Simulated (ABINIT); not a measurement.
# Quasiparticle gap of BAs (F-43m) in ABINIT, part 2 of 2

How does a plane-wave GW calculation on BAs (F-43m) run from the first input to the gap?

ABINIT 10.8.3; PBE and many-body steps on it, plane waves. Known limits of the many-body steps: not at the basis limit; screening head approximate; no spin-orbit coupling; coarse k mesh.

So far. Step 3 (Empty states on the mesh, 4×4×4 mesh, 81 bands): On this mesh the gap is 1.453 eV. The earlier step found 1.208 eV, so this mesh misses an edge. Step 4 (Screening, 4×4×4 mesh, 73 bands, screening to 182.3 eV): Local fields lower ε∞ by 9 %. On a Γ-centred mesh this coarse the value itself is usually too large, while a short band sum pulls it down.

## 5. Self-energy, 4×4×4 mesh, 73 bands, screening to 182.3 eV

The self-energy is evaluated for the states that the input lists, and the levels follow from it, in one-shot runs by the linearised quasiparticle equation.

This step: G0W0 on PBE, plane waves, norm-conserving pseudopotentials.

The input, run.abi:

```
acell 3*1.0 Angstrom
rprim 
  -0.000000000000 2.388500000000 2.388500000000
  2.388500000000 -0.000000000000 2.388500000000
  2.388500000000 2.388500000000 -0.000000000000
ntypat 2
znucl 5 33
natom 2
typat 1 2
xred 
  0.000000000000 0.000000000000 0.000000000000
  0.250000000000 0.250000000000 0.250000000000
pp_dirpath "pseudos"
pseudos "B.upf, As.upf"
ecut 44
ngkpt 4 4 4
nshiftk 1
shiftk 0 0 0
kptopt 1
chksymbreak 0
istwfk *1
occopt 1
irdwfk 1
optdriver 4
nband 73
gwcalctyp 0
ecutsigx 44
symsigma 1
nkptgw 3
kptgw 
  0.0000000000 0.0000000000 0.0000000000
  0.5000000000 0.5000000000 0.0000000000
  0.5000000000 0.0000000000 0.0000000000
bdgw 
  11 16
  12 15
  12 16
ecuteps 6.7
irdscr 1
ppmodel 1
indata_prefix "in"
outdata_prefix "out"
tmpdata_prefix "tmp"
```

Command:

```
$ OMP_NUM_THREADS=1 mpirun -n 4 abinit run.abi > log
```

Numbers of over 12 decimals in the logs are rounded to 6 here.

Log:

```text
.Version 10.8.3 of ABINIT. v10.8.2 released Aug 2026.

 Symmetries : space group F-4 3 m (#216); Bravais cF (face-center cubic)
[... echo of the input left out ...]
== DATASET  1 ==================================================================
-   mpi_nproc: 4, omp_nthreads: 1 (-1 if OMP is not activated)

--- !DatasetInfo
iteration_state: {dtset: 1, }
dimensions: {natom: 2, nkpt: 8, mband: 73, nsppol: 1, nspinor: 1, nspden: 1, mpw: 2637, }
cutoff_energies: {ecut:  44.0, pawecutdg:  -1.0, }
electrons: {nelect:   2.60000000E+01, charge:   0.00000000E+00, occopt:   1.00000000E+00, tsmear:   1.00000000E-02, }

 SIGMA: Calculation of the GW corrections

 Based on a program developped by R.W. Godby, V. Olevano, G. Onida, and L. Reining.
 Incorporated in ABINIT by V. Olevano, G.-M. Rignanese, and M. Torrent.
.Using double precision arithmetic ; gwpc =  8

[... cell and pseudopotentials left out ...]
--------------------------------------------------------------------------------

 ==== K-mesh for the wavefunctions ====
 Number of points in the irreducible wedge :     8
[... list of points left out ...]
 Together with 24 symmetry operations and time-reversal symmetry
 yields    64 points in the full Brillouin Zone.

 ==== Q-mesh for screening function ====
 Number of points in the irreducible wedge :     8
[... list of points left out ...]
 Together with 24 symmetry operations and time-reversal symmetry
 yields    64 points in the full Brillouin Zone.

 vcoul_init : cutoff-mode = AUXILIARY_FUNCTION
 q-points for optical limit:   1
     1)      0.000010    0.000020    0.000030
 setmesh: FFT mesh size selected  =    40x   40x   40
          total number of points  =        64000

 Number of electrons calculated from density =   26.0000; Expected =   26.0000
 average of density, n =  0.141374
 r_s =    1.1908
 omega_plasma =   36.2695 [eV]

 === KS Band Gaps ===
  >>>> For spin  1
   Minimum direct gap =   3.2894 [eV], located at k-point      :   0.0000  0.0000  0.0000
   Fundamental gap    =   1.4532 [eV], Top of valence bands at :   0.0000  0.0000  0.0000
                                       Bottom of conduction at :   0.5000  0.5000  0.0000
 SIGMA fundamental parameters:
 PLASMON POLE MODEL  1
 number of plane-waves for SigmaX                 2637
 number of plane-waves for SigmaC and W            169
 number of plane-waves for wavefunctions          2637
 number of bands                                    73
 number of independent spin polarizations            1
 number of spinorial components                      1
 number of k-points in IBZ                           8
 number of q-points in IBZ                           8
 number of symmetry operations                      24
 number of k-points in BZ                           64
 number of q-points in BZ                           64
 number of frequencies for dSigma/dE                 9
 frequency step for dSigma/dE [eV]                0.25
 number of omega for Sigma on real axis              0
 max omega for Sigma on real axis  [eV]           0.00
 zcut for avoiding poles [eV]                     0.10

 EPSILON^-1 parameters (SCR file):
 dimension of the eps^-1 matrix on file            169
 dimension of the eps^-1 matrix used               169
 number of plane-waves for wavefunctions          2637
 number of bands                                    73
 number of q-points in IBZ                           8
 number of frequencies                               2
 number of real frequencies                          1
 number of imag frequencies                          1

 matrix elements of self-energy operator (all in [eV])

 Perturbative Calculation

--- !SelfEnergy_ee
iteration_state: {dtset: 1, }
kpoint     : [   0.000,    0.000,    0.000, ]
spin       : 1
KS_gap     :    3.289
QP_gap     :    4.078
Delta_QP_KS:    0.789
data: !SigmaeeData |
     Band     E0 <VxcDFT>   SigX SigC(E0)      Z dSigC/dE  Sig(E)    E-E0       E
       11   7.999 -14.202 -15.766   1.132   0.811  -0.233 -14.553  -0.351   7.648
       12   7.999 -14.202 -15.766   1.132   0.811  -0.233 -14.553  -0.351   7.648
       13   7.999 -14.202 -15.766   1.132   0.811  -0.233 -14.553  -0.351   7.648
       14  11.288 -13.050  -8.192  -4.320   0.814  -0.229 -12.612   0.438  11.726
       15  11.288 -13.050  -8.192  -4.320   0.814  -0.229 -12.612   0.438  11.726
       16  11.288 -13.050  -8.192  -4.320   0.814  -0.229 -12.612   0.438  11.726

--- !SelfEnergy_ee
iteration_state: {dtset: 1, }
kpoint     : [   0.500,    0.500,    0.000, ]
spin       : 1
KS_gap     :    5.527
QP_gap     :    6.223
Delta_QP_KS:    0.696
data: !SigmaeeData |
     Band     E0 <VxcDFT>   SigX SigC(E0)      Z dSigC/dE  Sig(E)    E-E0       E
       12   3.925 -13.089 -16.266   2.400   0.798  -0.254 -13.709  -0.620   3.305
       13   3.925 -13.089 -16.266   2.400   0.798  -0.254 -13.709  -0.620   3.305
       14   9.452 -11.147  -6.839  -4.215   0.821  -0.218 -11.071   0.076   9.528
       15   9.457 -11.350  -6.931  -4.234   0.824  -0.213 -11.197   0.153   9.610

--- !SelfEnergy_ee
iteration_state: {dtset: 1, }
kpoint     : [   0.500,    0.000,    0.000, ]
spin       : 1
KS_gap     :    4.519
QP_gap     :    5.250
Delta_QP_KS:    0.731
data: !SigmaeeData |
     Band     E0 <VxcDFT>   SigX SigC(E0)      Z dSigC/dE  Sig(E)    E-E0       E
       12   6.180 -13.797 -16.095   1.713   0.806  -0.241 -14.268  -0.471   5.710
       13   6.180 -13.797 -16.095   1.713   0.806  -0.241 -14.268  -0.471   5.710
       14  10.699 -13.435  -8.542  -4.571   0.810  -0.235 -13.174   0.260  10.960
       15  12.807 -12.407  -7.079  -4.788   0.813  -0.230 -11.968   0.439  13.246
       16  12.807 -12.407  -7.079  -4.788   0.813  -0.230 -11.968   0.439  13.246

== END DATASET(S) ==============================================================
================================================================================

 -outvars: echo values of variables after computation  --------
           etotal      0.0000000000E+00
            nband          73
             nkpt           8
          spgroup         216
 [... the other variables as echoed above ...]

 Calculation completed.
```

Elapsed: 7.9 s, on 4 MPI ranks of Arm Neoverse V1, shared host; peak memory 0.59 GiB; 31 s of CPU time.

This step gave:

- G0W0 gap on the points computed: 1.880 eV
- starting gap on the mesh: 1.453 eV
- k of the valence top: 0, 0, 0
- k of the conduction bottom: 0.5, 0.5, 0
- Z at the valence top: 0.811
- Z at the conduction bottom: 0.821
- least direct G0W0 gap on the computed points: 4.078 eV

The gap on the mesh goes from 1.45 eV to 1.88 eV, a correction of +0.43 eV. The start differs from the 1.21 eV found before because the two sample other k points.

Limits: finite bands, cutoff and mesh; screening head approximate; no spin-orbit coupling; coarse k mesh. v1 is the top filled band, c1 the lowest empty one. Levels before and after the correction, in eV, zero at the valence-band top of each column:

```csv
,conduction bottom,valence top
Kohn-Sham,1.45,0.00
G0W0,1.88,0.00
```

```
                       level  energy (eV)
Kohn-Sham            Γ v3-v1        0.000
Kohn-Sham            Γ c1-c3        3.289
Kohn-Sham  (0.5 0.5 0) v2-v1       -4.073
Kohn-Sham     (0.5 0.5 0) c1        1.453
Kohn-Sham     (0.5 0.5 0) c2        1.458
     G0W0            Γ v3-v1        0.000
     G0W0            Γ c1-c3        4.078
     G0W0  (0.5 0.5 0) v2-v1       -4.343
     G0W0     (0.5 0.5 0) c1        1.880
     G0W0     (0.5 0.5 0) c2        1.962
```

## 6. Where the time went

Times are wall times on 4 MPI ranks of Arm Neoverse V1, shared host, good to a factor of about two.

| step | time | share | memory (GiB) |
| --- | --- | --- | --- |
| ground state | 16 s | 23 % | 0.3 |
| empty states on the mesh | 30 s | 43 % | 1.6 |
| screening | 15 s | 22 % | 0.57 |
| self-energy | 7.9 s | 11 % | 0.59 |

## 7. Outcome

```json
{
  "PBE gap": "1.21 eV, indirect",
  "G0W0 gap on the mesh": "1.88 eV",
  "G0W0 gap over the zone (rigid shift)": "1.63 eV",
  "GW settings": "4×4×4 mesh, 73 bands, screening to 182.3 eV, Godby-Needs plasmon pole",
  "known limits": "not at the basis limit; screening head approximate; no spin-orbit coupling; coarse k mesh"
}
```

In words: G0W0 moves the gap on the mesh from 1.45 eV to 1.88 eV (+0.43 eV), with Z of 0.81 and 0.82 at the edges. The mesh misses the band edges by 0.25 eV in all; a rigid shift gives 1.63 eV for the zone. Local fields lower the RPA ε∞ on this mesh from 18.74 to 17.13; a Γ-centred mesh this coarse tends to raise both, most where the direct gap is narrow, while a short band sum lowers them. Only 3 of the mesh's irreducible points were corrected, so a valley elsewhere could overtake. The dearest step here is «empty states on the mesh». Against experiment, by G0W0@PBE: the gap of 1.63 eV lies −0.39 eV from the measured 2.02 eV (indirect, 300 K, 2019); the direct gap of 4.08 eV lies −0.04 eV from the measured 4.12 eV (direct, 300 K, 2019); the gap of 1.63 eV lies −0.19 eV from the measured 1.82 eV (indirect, 300 K, 2019). An exciton line or allowed optical edge lies below the quasiparticle gap by the binding energy; a forbidden edge can push the onset above it. The calculation has static nuclei and no excitons; a measured gap holds zero-point and thermal motion, which mostly lowers it. Bands and cutoff are finite, so the gap is not at the basis limit. The miss can reach some tenths of an eV and take either sign; the mesh is an error of its own. In the G0W0 run levels were corrected at 3 k points alone, so a gap called «on the mesh» is the least over those, and an edge elsewhere would be missed. A denser mesh or path gives a starting gap of 1.21 eV: the GW mesh misses a band edge, so its gaps are not the fundamental one. The 4×4×4 mesh is coarse for this cell, which bears on the long-range parts of exchange and screening. The long-wavelength limit of the screening leaves out the non-local commutator, which shifts ε∞. The many-body steps are scalar-relativistic: spin-orbit coupling is not in them.

[Paths, hosts, dates, memory and timing lines, banners, echoed tables and standing remarks are left out of the program output.]

[Logs are printed without paths, hosts, clocks, repeated set-up lines and the standing remarks that a program may print on its own settings, such as how far it seeks lower states.]

[Runs of the session that timed out or met a known fault of the program may be left out.]

[Hosts, paths, dates, database ids (printed as entryN), source tags and the programs' standing remarks are cut or masked in the printed files.]

[G0W0 gaps are taken among the corrected bands and points alone; a level outside them can change the order at an edge.]

[Where the unnamed code stands beside ABINIT at settings called matched, ABINIT's density can come from a denser mesh and the files from another edition; pairs whose starting gaps differed by over 0.03 eV were left out, so agreement reads better than it is.]
